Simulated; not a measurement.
Entries from a set of simulations; values are calculated unless marked as measured.

```
TlCl (Fm-3m): from the cell to its phonons
1.0
     0.00000    3.09836    3.09836
     3.09836    0.00000    3.09836
     3.09836    3.09836    0.00000
Tl Cl
1 1
Direct
  0.00000 0.00000 0.00000
  0.50000 0.50000 0.50000
# method: DFT LDA, scalar-relativistic, plane waves, PAW; PAW set soft_1
# program: unnamed code
# settings of one run: cutoff 420 eV, 8×8×8 k-mesh, 4×4×4 q-mesh, fixed occupations, PAW set soft 1
# cost: 6 runs, 94 s in all on 4 threads of Intel Xeon Platinum 8488C (Sapphire Rapids), shared host (the runs of this entry)
# notes: The program’s warnings: vibrations at or below zero. Spin-orbit coupling is left out, which can matter for the heavy elements here. The PAW files were made for PBE and serve the other functionals too. With the macroscopic field of the longitudinal modes the top of the zone-centre spectrum lies at 166 cm⁻¹, against 90 cm⁻¹ without it. These are harmonic frequencies at zero temperature: anharmonic shifts, linewidths and thermal expansion are left out.
# space group after relaxation (within 0.01 Å): Fm-3m
# volume per atom: 29.7 Å³
# gap on the k-mesh: 1.73 eV
# highest optical mode at the zone centre (no LO-TO term): 89.5 cm⁻¹
# top of the zone-centre spectrum with the field: 166 cm⁻¹
# lowest optical zone-centre mode: 89.5 cm⁻¹
# mean high-frequency dielectric constant: 5.16
# mean static dielectric constant: 17.8
# largest Born charge (third of the trace): 1.93 e
# lowest mode on the q mesh (acoustic modes at Γ apart): -13.5 cm⁻¹
# highest frequency on the path or at a solved wavevector: 167 cm⁻¹
# imaginary modes on the 4×4×4 q mesh: yes
```

[Logs are printed without paths, hosts, clocks, repeated set-up lines and the standing remarks that a program may print on its own settings, such as how far it seeks lower states.]

[Hosts, paths, dates, database ids (printed as entryN), source tags and the programs' standing remarks are cut or masked in the printed files.]
